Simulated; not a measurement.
# Formation energy and levels of the substitutional impurity C_O in Li3VO4 (Pmn2_1)

Charge states of C_O in Li3VO4 (Pmn2_1), set against the band edges. Model: a cell of 64 host atoms with 1 O taken out and 1 C put in.

Calculated with an electronic-structure code; place-levels on PBEsol runs: charge-transition levels and formation energies with image-charge correction and potential alignment at the atomic sites.

This is a report of a sequence of runs, with most program output left out.

## 1. The starting structure

The cell holds 64 atoms: 24 Li, 8 V, 31 O and 1 C. Cell: a = 9.648 Å, b = 9.648 Å, c = 9.648 Å, α = 98.7°, β = 111.7°, γ = 118.7°. It derives from Li3VO4 (space group Pmn2_1). Nearest the centre at fractional (0.645, 0.668, 0.702): C52 at 0.00 Å, V32 at 1.72 Å, Li10 at 1.96 Å, Li16 at 1.98 Å, Li24 at 1.98 Å, O61 at 2.77 Å, O56 at 2.82 Å, O47 at 2.83 Å.

The host's dielectric constants go in as inputs: (3.25, 3.13, 3.33) for the electrons alone, (6.65, 6.29, 7.70) with the ions, computed on the host (DFPT, PBEsol).

The cell's shortest repeat is 9.6 Å.

## 2. Charge states

A transition level is the Fermi level at which two charge states cost the same, so each charge needs its own total energy, at its own relaxed structure.

Each atom starts 0.05 Å or so off its site in a random direction. Forces are taken at the zone centre alone. The cell holds 2 electrons more than the neutral one, with a uniform background that keeps it neutral on the whole.

One of the inputs; charge, spin and start change from state to state.

Input file qm2.relax/input.yaml:

```yaml
crystal:
  lattice:
    - [-6.28601233, 5.41796059, 4.92165774]
    - [6.28601233, -5.41796059, 4.92165774]
    - [6.28601233, 5.41796059, -4.92165774]
  atoms:
    - { symbol: Li, position: [0.33914451, 0.12883346, 0.45779917] }
    - { symbol: Li, position: [0.33914451, 0.62883346, 0.95779917] }
[... 2 atom lines left out ...]
    - { symbol: Li, position: [0.4210343, 0.38134534, 0.29220083] }
[... 4 atom lines left out ...]
    - { symbol: Li, position: [0.4210343, 0.62883346, 0.53968896] }
[... 1 atom line left out ...]
    - { symbol: Li, position: [0.9210343, 0.62883346, 0.03968896] }
    - { symbol: Li, position: [0.33914451, 0.38134534, 0.71031104] }
[... 2 atom lines left out ...]
    - { symbol: Li, position: [0.83914451, 0.88134534, 0.71031104] }
[... 7 atom lines left out ...]
    - { symbol: Li, position: [0.6720569, 0.75533769, 0.91671921] }
[... 7 atom lines left out ...]
    - { symbol: V, position: [0.66558458, 0.5005266, 0.66505798] }
[... 5 atom lines left out ...]
    - { symbol: O, position: [0.41314872, 0.82682813, 0.58632059] }
[... 1 atom line left out ...]
    - { symbol: O, position: [0.91314872, 0.82682813, 0.08632059] }
    - { symbol: O, position: [0.2151926, 0.44284594, 0.5475334] }
[... 2 atom lines left out ...]
    - { symbol: O, position: [0.7151926, 0.94284594, 0.5475334] }
[... 2 atom lines left out ...]
    - { symbol: O, position: [0.64531253, 0.44284594, 0.47765333] }
    - { symbol: O, position: [0.64531253, 0.94284594, 0.97765333] }
[... 3 atom lines left out ...]
    - { symbol: O, position: [0.64531253, 0.6676592, 0.7024666] }
[... 1 atom line left out ...]
    - { symbol: O, position: [0.37002559, 0.55452164, 0.31550395] }
[... 1 atom line left out ...]
    - { symbol: O, position: [0.87002559, 0.55452164, 0.81550395] }
[... 1 atom line left out ...]
    - { symbol: O, position: [0.48901769, 0.55452164, 0.93449605] }
    - { symbol: O, position: [0.98901769, 0.05452164, 0.93449605] }
[... 1 atom line left out ...]
    - { symbol: O, position: [0.49050753, 0.32682813, 0.66367941] }
[... 2 atom lines left out ...]
    - { symbol: O, position: [0.99050753, 0.82682813, 0.66367941] }
  supercell: [1, 1, 1]
  defects: [{ substitution: { at: 51, symbol: C } }]
total_charge: -2
basis:
  ecutwfc: 420
  xc_grid: 2
hamiltonian:
  xc: pbesol
kpoints:
  mp_grid: { grid: [1, 1, 1] }
scf:
  occupations: { method: fixed }
  max_iter: 80
output:
  forces: true
  charged_corrections: { epsilon: [3.25, 3.13, 3.33], static_epsilon: [6.65, 6.29, 7.7] }
relax:
  f_tol: 0.02
  max_steps: 80
  random_displacement: { amplitude: 0.05, seed: 8666 }
checkpoint:
  write: "../qm2.relax.run"
  compress: false
  write_wavefunctions: true
  write_every: 100000
```

Started as:

```
dft run input.yaml --threads 2 --pin off --max-ram 3768MiB --backend cpu --events-out ev --progress --plain --runs-dir out
```

The run of this state that the levels use, under PBEsol:

Input file qm2.point/input.yaml:

```yaml
crystal:
  checkpoint: "../qm2.relax.run"
  host: checkpoint
total_charge: -2
basis:
  ecutwfc: 420
  xc_grid: 2
hamiltonian:
  xc: pbesol
kpoints:
  mp_grid: { grid: [1, 1, 1] }
scf:
  occupations: { method: fermi_dirac, width: 0.01 }
  max_iter: 80
output:
  forces: true
  eigenvalues: true
  charged_corrections:
    epsilon: [3.25, 3.13, 3.33]
    static_epsilon: [6.65, 6.29, 7.7]
    defect_position: [0.645462, 0.66861, 0.702971]
  eigenstates: { localisation: true }
  populations: true
checkpoint:
  read: "../qm2.relax.run"
  write: "../qm2.point.run"
  compress: false
  write_wavefunctions: false
  write_every: 100000
```

Relaxations under PBEsol at the zone centre alone; times on 2 threads of Arm Neoverse V1, shared host:

| charge | moment (μB) | occupations | outcome | steps | largest displacement against the far atoms (Å) | time |
| --- | --- | --- | --- | --- | --- | --- |
| −2 | 0 | fixed | converged | 9 | 0.55 | 76 s |
| −1 | 1 | fixed | converged | 9 | 0.36 | 3.3 min |
| 0 | 0 | fixed | not converged | - | - | 36 s |
| 0 | 0 | fermi-dirac | converged | 7 | 0.23 | 2.3 min |
| 0 | 2 | fixed | converged | 6 | 0.23 | 1.8 min |

Single points under PBEsol at the zone centre alone; times on 2 threads of Arm Neoverse V1, shared host:

| charge | moment (μB) | occupations | outcome | time |
| --- | --- | --- | --- | --- |
| −2 | 0 | fermi-dirac | converged | 6.6 s |
| −1 | 1 | fermi-dirac | converged | 28 s |
| 0 | 0 | fermi-dirac | converged | 9.3 s |
| 0 | 2 | fermi-dirac | converged | 30 s |

Distances (Å) from C52 to the nearest atoms after relaxation with PBEsol:

| charge | moment (μB) | 1. | 2. | 3. | 4. | 5. | 6. |
| --- | --- | --- | --- | --- | --- | --- | --- |
| −2 | 0 | V 1.72 | Li 2.00 | Li 2.02 | Li 2.06 | Li 2.26 | O 2.79 |
| −1 | 1 | V 1.79 | Li 2.07 | Li 2.08 | Li 2.10 | Li 2.53 | O 2.85 |
| 0 | 0 | V 1.86 | Li 2.13 | Li 2.14 | Li 2.26 | O 2.77 | Li 2.82 |
| 0 | 2 | V 1.89 | Li 2.14 | Li 2.14 | Li 2.20 | O 2.82 | O 2.87 |

## 3. place-levels, PBEsol

A charged cell interacts with its images and the background, and its potential has another zero than the host's. place-levels removes the first by a point-charge model, screened by the static dielectric constant since the ions have relaxed around the charge, and the second by comparing potentials at atoms far from the defect.

The host is a run of the defect-free crystal in the same cutoffs, grids and k-points, so that basis and sampling errors cancel in part in the differences. Chemical potentials are energies per atom of O (O2 molecule) and C (diamond), run with the same functional and cutoff. Carbon is taken as diamond, which semilocal functionals can put about 0.1 eV an atom over graphite.

Input file levels.point.yaml:

```yaml
host:
  run: host.point.run
states: [qm2.point.run, qm1_M1.point.run, q0.point.run, q0_M2.point.run]
geometry_from:
  qm2.point.run: qm2.relax.run
  qm1_M1.point.run: qm1_M1.relax.run
  q0.point.run: q0.relax_smeared.run
  q0_M2.point.run: q0_M2.relax.run
  host.point.run: host.relax.run
chemical_potentials:
  O:
    energy: -558.282649
    dataset: "<sha256 of the dataset>"
  C:
    energy: -246.667945
    dataset: <sha256 of the dataset>
```

Started as:

```
dft place-levels levels.point.yaml -- --threads 2 --pin off --max-ram 3768MiB
```

The job ended after 0.34 s (2 threads of Arm Neoverse V1, shared host).

Under PBEsol the gap is 4.12 eV, (0/−1) 2.95, (−1/−2) 3.91 eV.

Levels between the charges placed, in eV above the valence top:

|  | gap (eV) | (0/−1) | (−1/−2) |
| --- | --- | --- | --- |
| PBEsol | 4.12 | 2.95 | 3.91 |

Corrections by state:

| charge | moment (μB) | image terms and alignment (eV) | band filling (eV) | ε used | over the lowest of its charge, as the program ranks them, band filling apart (eV) |
| --- | --- | --- | --- | --- | --- |
| 0 | 2.0 | 0.000 | - | - | 0.000 |
| −1 | 1.0 | 0.308 | - | principal values (6.29, 6.65, 7.70) | 0.000 |
| −2 | 0.0 | 1.262 | - | principal values (6.29, 6.65, 7.70) | 0.000 |
| 0 | 0.0 | 0.000 | - | - | 0.732 |

From the program's caveats on the states, each cut to its opening words:

- charge 0 (2 μB), −1 (1 μB), −2, 0: its only k-point is the zone centre, where a defect's energies can be off by tenths of an eV or more
- charge 0 (2 μB): its displacements don't fall off away from the defect: farther atoms stand 0.014 Å off the host's places
- charge 0 (2 μB), −1 (1 μB): flagged: stability check not made
- charge −1 (1 μB), −2: how wide its charge is, is not read beside other atoms or cores, and a band state would take no correction
- charge −1 (1 μB): the far atoms show a dipole or second moment of the defect's charge, for which the correction takes or leaves out 0.068 eV: further moments aren't read, and [...]
- charge −2: the far atoms show a dipole or second moment of the defect's charge, for which the correction takes or leaves out 0.113 eV: further moments aren't read, and [...]
- charge 0: its displacements don't fall off away from the defect: farther atoms stand 0.015 Å off the host's places

Chemical potentials of the elements' reference phases, run alike. Formation energies (elemental references), with the Fermi level at the valence top and at the conduction bottom (gap 4.12 eV):

| charge | at valence top (eV) | at conduction bottom (eV) | correction included (eV) |
| --- | --- | --- | --- |
| 0 | 8.85 | 8.85 | 0.00 |
| −1 | 11.80 | 7.69 | 0.31 |
| −2 | 15.72 | 7.48 | 1.26 |

```json
{"Fermi level (eV)": "0.00", "lowest formation energy (eV)": "8.85"}
{"Fermi level (eV)": "0.37", "lowest formation energy (eV)": "8.85"}
{"Fermi level (eV)": "0.75", "lowest formation energy (eV)": "8.85"}
{"Fermi level (eV)": "1.12", "lowest formation energy (eV)": "8.85"}
{"Fermi level (eV)": "1.50", "lowest formation energy (eV)": "8.85"}
{"Fermi level (eV)": "1.87", "lowest formation energy (eV)": "8.85"}
{"Fermi level (eV)": "2.25", "lowest formation energy (eV)": "8.85"}
{"Fermi level (eV)": "2.62", "lowest formation energy (eV)": "8.85"}
{"Fermi level (eV)": "3.00", "lowest formation energy (eV)": "8.81"}
{"Fermi level (eV)": "3.37", "lowest formation energy (eV)": "8.43"}
{"Fermi level (eV)": "3.74", "lowest formation energy (eV)": "8.06"}
{"Fermi level (eV)": "4.12", "lowest formation energy (eV)": "7.48"}
```

## 4. Levels against the band edges, r2SCAN

r2SCAN on the same structure is run to see how far the result rests on the functional, though not on the errors that semilocal functionals share.

qm2.r2scan/input.yaml, as its differences from qm2.point/input.yaml of step 2:

```diff
@@ -5,6 +5,6 @@
 basis:
-  ecutwfc: 420
+  ecutwfc: 500
   xc_grid: 2
 hamiltonian:
-  xc: pbesol
+  xc: r2scan
 kpoints:
@@ -24,4 +24,3 @@
 checkpoint:
-  read: "../qm2.relax.run"
-  write: "../qm2.point.run"
+  write: "../qm2.r2scan.run"
   compress: false
```

The job ended after 36 s (2 threads; peak memory 1.1 GiB).

Input file levels.r2scan.yaml:

```yaml
host:
  run: host.r2scan.run
states: [qm2.r2scan.run, qm1_M1.r2scan.run, q0.r2scan.run, q0_M2.r2scan.run]
geometry_from:
  qm2.r2scan.run: qm2.relax.run
  qm1_M1.r2scan.run: qm1_M1.relax.run
  q0.r2scan.run: q0.relax_smeared.run
  q0_M2.r2scan.run: q0_M2.relax.run
  host.r2scan.run: host.relax.run
chemical_potentials:
  O:
    energy: -565.983079
    dataset: "<sha256 of the dataset>"
  C:
    energy: -251.555749
    dataset: <sha256 of the dataset>
```

Started as:

```
dft place-levels levels.r2scan.yaml -- --threads 2 --pin off --max-ram 3768MiB
```

It took 0.37 s on 2 threads.

Under r2SCAN the gap is 4.51 eV, (0/−1) 3.37, (−1/−2) 4.43 eV; the stage before (PBEsol) gave a gap of 4.12 eV and levels within 0.52 eV of these.

## 5. What a wrong or other choice does

A choice is tested by changing it alone.

levels.try1.yaml is levels.point.yaml with these lines changed:

```diff
+epsilon: 4.3
+static_epsilon: 9.12
```

Started as:

```
dft place-levels levels.try1.yaml -- --threads 2 --pin off --max-ram 3768MiB
```

Run time: 0.34 s. Hardware: 2 threads of Arm Neoverse V1, shared host.

The change: single dielectric constants in place of the tensors, a third over their means.

Levels in eV above the valence top; the changed ones are not the defect's:

|  | gap (eV) | (0/−1) | (−1/−2) |
| --- | --- | --- | --- |
| changed | 4.12 | 2.91 | 3.72 |
| as set up | 4.12 | 2.95 | 3.91 |

The largest shift is 0.19 eV.

## 6. Side by side

Levels between neighbouring charges, in eV above each run's own valence top:

|  | gap (eV) | (0/−1) | (−1/−2) | CPU time a state at this stage (restarts are quicker than cold starts) |
| --- | --- | --- | --- | --- |
| PBEsol, zone centre alone | 4.12 | 2.95 | 3.91 | 36 s |
| r2SCAN on PBEsol structures, zone centre alone | 4.51 | 3.37 | 4.43 | 3.1 min |

## 7. Summary of results

| Quantity | Value |
| --- | --- |
| gap of the host | 4.12 eV (PBEsol) |
| level (0/minus 1) | 2.95 eV above the valence top |
| level (minus 1/minus 2) | 3.91 eV above the valence top |
| lowest of the charges placed, just above the valence top (0.02 eV) | 0 |
| lowest of the charges placed, just below the conduction bottom (0.02 eV) | −2 |
| lowest formation energy at mid-gap of the charges run, elemental references | 8.85 eV |

What this shows: Of the charges placed (−2, −1 and 0), the lowest changes at 2.95 eV (0/−1) and 3.91 eV (−1/−2) above the valence top, in a gap of 4.12 eV. (−1/−2) lies nearer to a band edge than the share of the finite-size correction in it (0.95 eV), and that correction holds for a localised charge alone. Charges above 0 and below −2 were not placed, so these runs say nothing of levels that involve them. States placed: 0 at 2 μB and 0 μB; −1 at 1 μB; −2 at 0 μB. Other spin states or structures, where not listed, weren't placed. C is taken at its element; compounds, which aren't counted here, bound the chemical potentials and would shift these formation energies. The host's edges are those of its k-mesh, which holds the zone centre of the supercell; an edge off that mesh would narrow the gap. Charge −2 ran without spin polarisation alone, with filled and empty levels under 1 eV apart; a triplet, if lower, would move its levels. Limits: sampling at the zone centre alone can move energies of charged and open-shell states by tenths of an eV or more in cells of this size; PBEsol makes the gap too small and tends to spread out bound carriers; where a gas molecule sets a chemical potential or the host's formation energy, its binding is uncorrected.

[Logs are printed without paths, hosts, clocks, repeated set-up lines and the standing remarks that a program may print on its own settings, such as how far it seeks lower states.]

[Hosts, paths, dates, database ids (printed as entryN), source tags and the programs' standing remarks are cut or masked in the printed files.]

[Where a table of states has a column of steps, it counts the stored structures, which are thinned; the runs took as many ionic steps or more.]

[A defect's name tells the site on which it was built; relaxed atoms can leave that site.]

[For some hosts the program warned that the k-mesh of the response run may be too coarse for force constants and the static dielectric constant; such warnings are not shown here.]
